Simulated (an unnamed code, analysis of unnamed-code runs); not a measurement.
**Migration in Al2ZnS4 (Fd-3m): V_S hop (3.5 Å), charge +2**

Aim: the barrier of one jump in Al2ZnS4 (Fd-3m) at charge +2: V_S hop (3.5 Å). The model is a cell of 56 host atoms with 1 S taken out; S is the atom that moves.

Program: the unnamed code. Level of theory: plane-wave PAW DFT, PBEsol; nudged elastic band between two relaxed defect structures at fixed charge in a uniform background. Results are calculated unless marked as measured.

### 1. The starting structure

The cell holds 55 atoms: 16 Al, 8 Zn and 31 S. Cell: a = 9.974 Å, b = 9.974 Å, c = 9.974 Å, α = 90.0°, β = 90.0°, γ = 90.0°. It derives from Al2ZnS4 (space group Fd-3m). Nearest the centre at fractional (0.259, 0.491, 0.625): Al1 at 1.63 Å, S40 at 1.77 Å, Zn22 at 2.87 Å, Zn18 at 2.87 Å, S32 at 2.91 Å, S28 at 2.91 Å, Al6 at 3.06 Å, Al13 at 3.06 Å. The cell carries charge +2.

The cell's shortest repeat is 10.0 Å.

### 2. Relaxation of the start point, charge +2

The ends come first: from an unrelaxed start the top is counted from too high an energy, and the barrier comes out too low. Small random displacements break the symmetry of the ideal sites, so that the defect can distort if it gains by it. The charge of +2 is set by the electron count, and a uniform background keeps the cell neutral.

qp2.start/input.yaml reads:

```yaml
crystal:
  lattice:
    - [9.9740448, 0.0, 0.0]
    - [0.0, 9.9740448, 0.0]
    - [0.0, 0.0, 9.9740448]
  atoms:
    - { symbol: Al, position: [0.375, 0.375, 0.625] }
    - { symbol: Al, position: [0.375, 0.875, 0.125] }
    - { symbol: Al, position: [0.875, 0.375, 0.125] }
    - { symbol: Al, position: [0.875, 0.875, 0.625] }
    - { symbol: Al, position: [0.375, 0.125, 0.875] }
    - { symbol: Al, position: [0.375, 0.625, 0.375] }
    - { symbol: Al, position: [0.875, 0.125, 0.375] }
    - { symbol: Al, position: [0.875, 0.625, 0.875] }
    - { symbol: Al, position: [0.125, 0.125, 0.625] }
    - { symbol: Al, position: [0.125, 0.625, 0.125] }
    - { symbol: Al, position: [0.625, 0.125, 0.125] }
    - { symbol: Al, position: [0.625, 0.625, 0.625] }
    - { symbol: Al, position: [0.125, 0.375, 0.875] }
    - { symbol: Al, position: [0.125, 0.875, 0.375] }
    - { symbol: Al, position: [0.625, 0.375, 0.375] }
    - { symbol: Al, position: [0.625, 0.875, 0.875] }
    - { symbol: Zn, position: [0.25, 0.25, 0.25] }
    - { symbol: Zn, position: [0.25, 0.75, 0.75] }
    - { symbol: Zn, position: [0.75, 0.25, 0.75] }
    - { symbol: Zn, position: [0.75, 0.75, 0.25] }
    - { symbol: Zn, position: [0.0, 0.0, 0.0] }
    - { symbol: Zn, position: [0.0, 0.5, 0.5] }
    - { symbol: Zn, position: [0.5, 0.0, 0.5] }
    - { symbol: Zn, position: [0.5, 0.5, 0.0] }
    - { symbol: S, position: [0.38406687, 0.11593313, 0.11593313] }
    - { symbol: S, position: [0.88406687, 0.11593313, 0.61593313] }
    - { symbol: S, position: [0.88406687, 0.61593313, 0.11593313] }
    - { symbol: S, position: [0.36593313, 0.36593313, 0.86593313] }
    - { symbol: S, position: [0.36593313, 0.86593313, 0.36593313] }
    - { symbol: S, position: [0.86593313, 0.36593313, 0.36593313] }
    - { symbol: S, position: [0.86593313, 0.86593313, 0.86593313] }
    - { symbol: S, position: [0.38406687, 0.38406687, 0.38406687] }
    - { symbol: S, position: [0.38406687, 0.88406687, 0.88406687] }
    - { symbol: S, position: [0.88406687, 0.38406687, 0.88406687] }
    - { symbol: S, position: [0.88406687, 0.88406687, 0.38406687] }
    - { symbol: S, position: [0.36593313, 0.13406687, 0.63406687] }
    - { symbol: S, position: [0.36593313, 0.63406687, 0.13406687] }
    - { symbol: S, position: [0.86593313, 0.13406687, 0.13406687] }
    - { symbol: S, position: [0.86593313, 0.63406687, 0.63406687] }
    - { symbol: S, position: [0.13406687, 0.36593313, 0.63406687] }
    - { symbol: S, position: [0.13406687, 0.86593313, 0.13406687] }
    - { symbol: S, position: [0.63406687, 0.36593313, 0.13406687] }
    - { symbol: S, position: [0.63406687, 0.86593313, 0.63406687] }
    - { symbol: S, position: [0.13406687, 0.13406687, 0.86593313] }
    - { symbol: S, position: [0.13406687, 0.63406687, 0.36593313] }
    - { symbol: S, position: [0.63406687, 0.13406687, 0.36593313] }
    - { symbol: S, position: [0.63406687, 0.63406687, 0.86593313] }
    - { symbol: S, position: [0.11593313, 0.38406687, 0.11593313] }
    - { symbol: S, position: [0.11593313, 0.88406687, 0.61593313] }
    - { symbol: S, position: [0.61593313, 0.38406687, 0.61593313] }
    - { symbol: S, position: [0.61593313, 0.88406687, 0.11593313] }
    - { symbol: S, position: [0.11593313, 0.11593313, 0.38406687] }
    - { symbol: S, position: [0.11593313, 0.61593313, 0.88406687] }
    - { symbol: S, position: [0.61593313, 0.11593313, 0.88406687] }
    - { symbol: S, position: [0.61593313, 0.61593313, 0.38406687] }
total_charge: 2
basis:
  ecutwfc: 420
  xc_grid: 2
hamiltonian:
  xc: pbesol
kpoints:
  mp_grid: { grid: [1, 1, 1], shift: [0.25, 0.25, 0.25] }
scf:
  occupations: { method: fixed }
  max_iter: 100
output:
  forces: true
relax:
  f_tol: 0.02
  max_steps: 70
  random_displacement: { amplitude: 0.03, seed: 9405 }
```

Launch:

```sh
$ dft run input.yaml --threads 4 --pin off --max-ram 7536MiB --backend cpu --events-out ev --progress --plain --runs-dir out
```

Numbers of over 12 decimals in the logs are rounded to 6 here.

The log of the run:

```text
[... repeated set-up lines and file paths are left out, and long positions are rounded to six places ...]
The last accepted step is kept in <dir> (removed where the run ends without a failure and the disk answers)
Engine: dft, aarch64-unknown-linux-gnu
Pseudopotentials: kind: paw
Pseudopotential: Al, paw, valence charge 3, recommended cutoff 420 eV (normal), Al.paw
Pseudopotential: Zn, paw, valence charge 12, recommended cutoff 420 eV (normal), Zn.paw
Pseudopotential: S, paw, valence charge 6, recommended cutoff 420 eV (normal), S.paw
Functional definition: PBEsol
  exchange = pbesol_x
  correlation = pbesol_c
Crystal: 55 atoms, lattice volume = 992.234 Å³
Basis set: ecut = 420 eV, 19381 PW (Γ), exchange–correlation on 144×144×144 points (8 copies of the dense FFT grid, shifted against one another)
Bands: 219, of which v1, the nominal top of the filled ones, is band 164 counted from 1 (163 counted from 0)
Symmetry: 1 space group operations
k-points: 1
Non-local potential: Al, projectors of the file, l = 0: 2, l = 1: 2, l = 2: 1
Non-local potential: Zn, projectors of the file, l = 0: 2, l = 1: 2, l = 2: 3, l = 3: 1
Non-local potential: S, projectors of the file, l = 0: 2, l = 1: 2, l = 2: 2
PAW form: soft (Blöchl's): semilocal exchange-correlation on the pseudo side does not see the compensation charge
PAW frozen core: Al, regenerated for the run's functional, and the local potential with it (the file was generated under x = pbe(κ = 0.804, μ = 0.219515), c = pbe(β = 0.066725))
PAW frozen core: Zn, regenerated for the run's functional, and the local potential with it (the file was generated under x = pbe(κ = 0.804, μ = 0.219515), c = pbe(β = 0.066725))
PAW frozen core: S, regenerated for the run's functional, and the local potential with it (the file was generated under x = pbe(κ = 0.804, μ = 0.219515), c = pbe(β = 0.066725))
PAW one-centre angular grid: Al, 110 points (default); XC on 64 Gauss nodes
PAW one-centre angular grid: Zn, 590 points (default); XC on 64 Gauss nodes
PAW one-centre angular grid: S, 110 points (default); XC on 64 Gauss nodes
Initial density: superposition of atomic densities (neutral atoms scaled as one to the charged cell's electrons: chi_scale 0, normalization atom), corrected by the library's trained network
Initial wavefunctions: pseudopotential atomic-orbital guess
Functional: x = pbesol(κ = 0.804, μ = 0.123457), c = pbesol(β = 0.046)
SCF iter   1: F=—  HF=-62142.734356 eV  |F-HF|=—  |Δ(HF+E_count)|=         —  Δρ=1.48e-2  dr2=3.59e0  ethr=1.77e-3  ⟨swp⟩=5.0  Hψ=710  notcnv=0  defer=53
preconditioner: auto → Resta (q_TF=auto, 2.269 Å⁻¹)  ε∞=4.9  [insulator: Δε(μ)=1.449 eV  Ē_g=10.820 eV  n_scr=178 (ndim 8)  ℏωp=21.3 eV  f_vac=0.000  ε∞_Penn≈4.9]
SCF iter   2: F=—  HF=-62141.881271 eV  |F-HF|=—  |Δ(HF+E_count)|=   8.53e-1  Δρ=3.87e-3  dr2=4.72e-1  ethr=1.10e-3  ⟨swp⟩=3.0  Hψ=367  notcnv=0  defer=52
SCF iter   3: F=—  HF=-62141.715872 eV  |F-HF|=—  |Δ(HF+E_count)|=   1.65e-1  Δρ=3.09e-3  dr2=2.19e-1  ethr=1.44e-4  ⟨swp⟩=3.0  Hψ=356  notcnv=0  defer=45
automatic band count: iteration 3 solves 211 bands in place of 219: the levels show a gap, and the empty bands left out lie too high to hold charge; the band table lists the bands solved (type scf.n_extra_bands for more)
SCF iter   4: F=—  HF=-62141.668738 eV  |F-HF|=—  |Δ(HF+E_count)|=   4.71e-2  Δρ=1.52e-3  dr2=2.73e-2  ethr=6.66e-5  ⟨swp⟩=3.0  Hψ=306  notcnv=0  defer=45
SCF iter   5: F=—  HF=-62141.669680 eV  |F-HF|=—  |Δ(HF+E_count)|=   9.42e-4  Δρ=3.62e-4  dr2=1.85e-3  ethr=8.33e-6  ⟨swp⟩=3.0  Hψ=358  notcnv=0  defer=45
SCF iter   6: F=—  HF=-62141.671383 eV  |F-HF|=—  |Δ(HF+E_count)|=   1.70e-3  Δρ=3.00e-4  dr2=6.46e-4  ethr=5.64e-7  ⟨swp⟩=2.0  Hψ=346  notcnv=0  defer=45
SCF iter   7: F=—  HF=-62141.671257 eV  |F-HF|=—  |Δ(HF+E_count)|=   1.26e-4  Δρ=1.45e-4  dr2=1.80e-4  ethr=1.97e-7  ⟨swp⟩=2.0  Hψ=305  notcnv=0  defer=45
SCF iter   8: F=—  HF=-62141.671345 eV  |F-HF|=—  |Δ(HF+E_count)|=   8.80e-5  Δρ=2.96e-5  dr2=1.44e-5  ethr=5.47e-8  ⟨swp⟩=2.0  Hψ=305  notcnv=0  defer=45
SCF iter   9: F=-62141.671353 eV  HF=-62141.671353 eV  |F-HF|=2.44e-7  |Δ(HF+E_count)|=   7.48e-6  Δρ=9.85e-6  dr2=1.09e-6  ethr=3.05e-9  ⟨swp⟩=4.0  Hψ=663  notcnv=0
SCF 1 converged in 9 iterations: F = -62141.671353 eV  dr2 = 1.09e-6
  greatest PAW one-centre occupation: 0.984 electrons in one spin orbital (limit 2), on the Zn atom at site 17 (counted from 0), in its partial waves of l = 2
relax step   1: F+E_penalty+E_count = -62141.67135304 eV  Δ(F+E_penalty+E_count) = +0.000e0 eV  max|allowed force component| = 2.030e0 eV/Å  Δτ_max = 0.0000 Å  (9 SCF iters, dr2 threshold 1.00e-5 eV, accepted)
[... the SCF cycles and remarks between the steps are left out from here to the last step ...]
relax step   2: F+E_penalty+E_count = -62142.94137259 eV  Δ(F+E_penalty+E_count) = -1.270e0 eV  max|allowed force component| = 7.286e-1 eV/Å  Δτ_max = 0.1948 Å  (6 SCF iters, dr2 threshold 1.00e-4 eV, accepted)
relax step   3: F+E_penalty+E_count = -62143.28059606 eV  Δ(F+E_penalty+E_count) = -3.392e-1 eV  max|allowed force component| = 3.098e-1 eV/Å  Δτ_max = 0.2000 Å  (8 SCF iters, dr2 threshold 3.32e-5 eV, accepted)
relax step   4: F+E_penalty+E_count = -62143.35927301 eV  Δ(F+E_penalty+E_count) = -7.868e-2 eV  max|allowed force component| = 2.287e-1 eV/Å  Δτ_max = 0.1054 Å  (6 SCF iters, dr2 threshold 1.24e-5 eV, accepted)
relax step   5: F+E_penalty+E_count = -62143.40624868 eV  Δ(F+E_penalty+E_count) = -4.698e-2 eV  max|allowed force component| = 8.913e-2 eV/Å  Δτ_max = 0.1563 Å  (6 SCF iters, dr2 threshold 9.45e-6 eV, accepted)
relax step   6: F+E_penalty+E_count = -62143.40936432 eV  Δ(F+E_penalty+E_count) = -3.116e-3 eV  max|allowed force component| = 2.173e-2 eV/Å  Δτ_max = 0.0212 Å  (6 SCF iters, dr2 threshold 1.21e-6 eV, accepted)
SCF iter   1: F=—  HF=-62143.408680 eV  |F-HF|=—  |Δ(HF+E_count)|=         —  Δρ=3.46e-4  dr2=6.28e-4  ethr=3.38e-6  ⟨swp⟩=3.0  Hψ=394  notcnv=0  defer=45
automatic band count: iteration 1 solves 211 bands in place of 219: the levels show a gap, and the empty bands left out lie too high to hold charge; the band table lists the bands solved (type scf.n_extra_bands for more)
SCF iter   2: F=—  HF=-62143.408478 eV  |F-HF|=—  |Δ(HF+E_count)|=   2.02e-4  Δρ=1.62e-4  dr2=1.35e-4  ethr=1.91e-7  ⟨swp⟩=2.0  Hψ=260  notcnv=0  defer=45
SCF iter   3: F=—  HF=-62143.408418 eV  |F-HF|=—  |Δ(HF+E_count)|=   6.03e-5  Δρ=1.85e-5  dr2=3.23e-6  ethr=4.12e-8  ⟨swp⟩=2.0  Hψ=297  notcnv=0  defer=43
SCF iter   4: F=—  HF=-62143.409873 eV  |F-HF|=—  |Δ(HF+E_count)|=   1.46e-3  Δρ=1.79e-5  dr2=1.93e-6  ethr=9.84e-10  ⟨swp⟩=2.0  Hψ=332  notcnv=0  defer=43
SCF iter   5: F=—  HF=-62143.409872 eV  |F-HF|=—  |Δ(HF+E_count)|=   1.08e-6  Δρ=3.66e-6  dr2=1.55e-7  ethr=5.89e-10  ⟨swp⟩=2.0  Hψ=301  notcnv=0  defer=43
SCF iter   6: F=-62143.409872 eV  HF=-62143.409872 eV  |F-HF|=1.42e-8  |Δ(HF+E_count)|=   1.17e-8  Δρ=1.05e-6  dr2=2.08e-8  ethr=3.05e-11  ⟨swp⟩=4.0  Hψ=665  notcnv=0
SCF 7 converged in 6 iterations: F = -62143.409872 eV  dr2 = 2.08e-8
relax step   7: F+E_penalty+E_count = -62143.40987183 eV  Δ(F+E_penalty+E_count) = -5.075e-4 eV  max|allowed force component| = 9.408e-3 eV/Å  Δτ_max = 0.0061 Å  (6 SCF iters, accepted)
SCF converged after 6 iterations
Free energy (F): -62143.409872 eV
Harris-Foulkes:  -62143.409872 eV  (|F-HF|=1.42e-8)
Internal energy: -62143.409872 eV  (E = F + TS)
E sigma→0 (E₀):  -62143.409872 eV
Fermi energy:    5.901979 eV
--- Per-component energies (eV) ---
  E_band       = 225.965471
  E_kinetic    = 4773.322238
  E_local      = -20791.023854  (includes V_loc(G=0)·N_el)
  E_nonlocal   = 5950.934834
  E_hartree    = 8640.582374
  E_xc         = -4707.762315
  E_vxc        = -3613.137107  (∫ρ·V_xc dr)
  E_paw        = -39707.836498  (= ΣΔE_a)
  E_vpaw       = -3375.297534  (= ΣTr[D̂ρ^β])
  E_aug_tail   = -0.002899  (compensation charges beyond the density's cutoff)
  E_ewald      = -16310.229245
  E_core_change = 8.605492  (= ΣΔE_core)
  E_smearing   = -0.000000  (= −TS)
  E_closure    = 0.000000  (closes the sum)
  E_deformation_potential = 26.298607  (in the stress; not in F)
  Σ components = -62143.409872   (vs F -62143.409872, Δ=0.00e0)
--- Forces (eV/Å), atoms counted from 1 ---
  atom   1  Al     0.00092644     0.00628614    -0.00038342
  atom   2  Al     0.00091918     0.00207720    -0.00042028
  [... 3 atoms left out ...]
  atom   6  Al     0.00099009    -0.00051920     0.00519288
  [... 6 atoms left out ...]
  atom  13  Al     0.00020928    -0.00222235    -0.00200488
  [... 4 atoms left out ...]
  atom  18  Zn    -0.00106934     0.00184373     0.00366609
  [... 3 atoms left out ...]
  atom  22  Zn     0.00122691    -0.00156743    -0.00190688
  [... 5 atoms left out ...]
  atom  28  S     -0.00300444    -0.00061856     0.00028542
  [... 3 atoms left out ...]
  atom  32  S      0.00074146    -0.00249851    -0.00162801
  [... 7 atoms left out ...]
  atom  40  S     -0.00196371     0.00028697     0.00155376
  [... 4 atoms left out ...]
  atom  45  S     -0.00177192     0.00243424     0.00030340
  [... 7 atoms left out ...]
  atom  53  S     -0.00080469     0.00283255    -0.00155648
  [... 2 atoms left out ...]
  max |Σ_I F_I| component: 6.77e-5 eV/Å
--- Relaxed structure (7 steps of the walk, 7 accepted, 0 SCFs on fresh bases) ---
  F+E_penalty+E_count = -62143.40987183 eV   max|allowed force component| = 9.408e-3 eV/Å
  atoms:
    - { symbol: Al, position: [0.376910, 0.342733, 0.623381] }
    - { symbol: Al, position: [0.375075, 0.878732, 0.126307] }
    [... 3 atoms left out ...]
    - { symbol: Al, position: [0.376911, 0.623052, 0.343063] }
    [... 6 atoms left out ...]
    - { symbol: Al, position: [0.124208, 0.370731, 0.876146] }
    [... 4 atoms left out ...]
    - { symbol: Zn, position: [0.212247, 0.788998, 0.789256] }
    [... 3 atoms left out ...]
    - { symbol: Zn, position: [0.005998, 0.493889, 0.494224] }
    [... 5 atoms left out ...]
    - { symbol: S, position: [0.365539, 0.366754, 0.860122] }
    [... 3 atoms left out ...]
    - { symbol: S, position: [0.382344, 0.390455, 0.390775] }
    [... 7 atoms left out ...]
    - { symbol: S, position: [0.140092, 0.367023, 0.634816] }
    [... 4 atoms left out ...]
    - { symbol: S, position: [0.140093, 0.634471, 0.367341] }
    [... 7 atoms left out ...]
    - { symbol: S, position: [0.113107, 0.614104, 0.886440] }
    [... 2 atoms left out ...]
```

The job ended after 56 s (4 threads of Arm Neoverse V2, shared host; peak memory 1.4 GiB).

Relaxation path:

```
step  energy less that of the first step (eV)  largest force component (eV/Å)
   1                                   0.0000                          2.0299
   2                                  -1.2700                          0.7286
   3                                  -1.6092                          0.3098
   4                                  -1.6879                          0.2287
   5                                  -1.7349                          0.0891
   6                                  -1.7380                          0.0217
   7                                  -1.7385                          0.0094
```

The atoms that moved most (Å, from the sites as typed, ahead of the random displacement, the mean shift of all atoms taken out):

| atom | dx | dy | dz | length |
| --- | --- | --- | --- | --- |
| Zn18 | -0.376 | 0.388 | 0.388 | 0.665 |
| Al1 | 0.019 | -0.323 | -0.020 | 0.324 |
| Al6 | 0.019 | -0.020 | -0.322 | 0.324 |
| Al12 | 0.320 | -0.019 | -0.019 | 0.321 |
| S37 | -0.002 | -0.002 | -0.174 | 0.174 |
| S36 | -0.002 | -0.174 | -0.002 | 0.174 |
| S39 | 0.173 | 0.002 | 0.002 | 0.173 |
| Zn24 | 0.051 | -0.060 | -0.071 | 0.106 |

Neighbours of S40 at the end:

```
atom  distance (Å)
Zn22         2.314
 Al1         2.377
Al13         2.413
 Al9         2.416
 S28         3.179
 S44         3.285
 S36         3.361
 S32         3.438
```

This step gave:

```
free energy                                                                                       : -62143.4099 eV
r.m.s. move of the farther half of the atoms                                                      : 0.04909 Å
largest move from the ideal geometry of this structure, a common shift of the far atoms taken out : 0.6679 Å
```

The relaxation gained 1.739 eV and ended with a largest force component of 0.0094 eV/Å.

(Part 1 of 5 ends here.)

[Logs are printed without paths, hosts, clocks, repeated set-up lines and the standing remarks that a program may print on its own settings, such as how far it seeks lower states.]

[Hosts, paths, dates, database ids (printed as entryN), source tags and the programs' standing remarks are cut or masked in the printed files.]
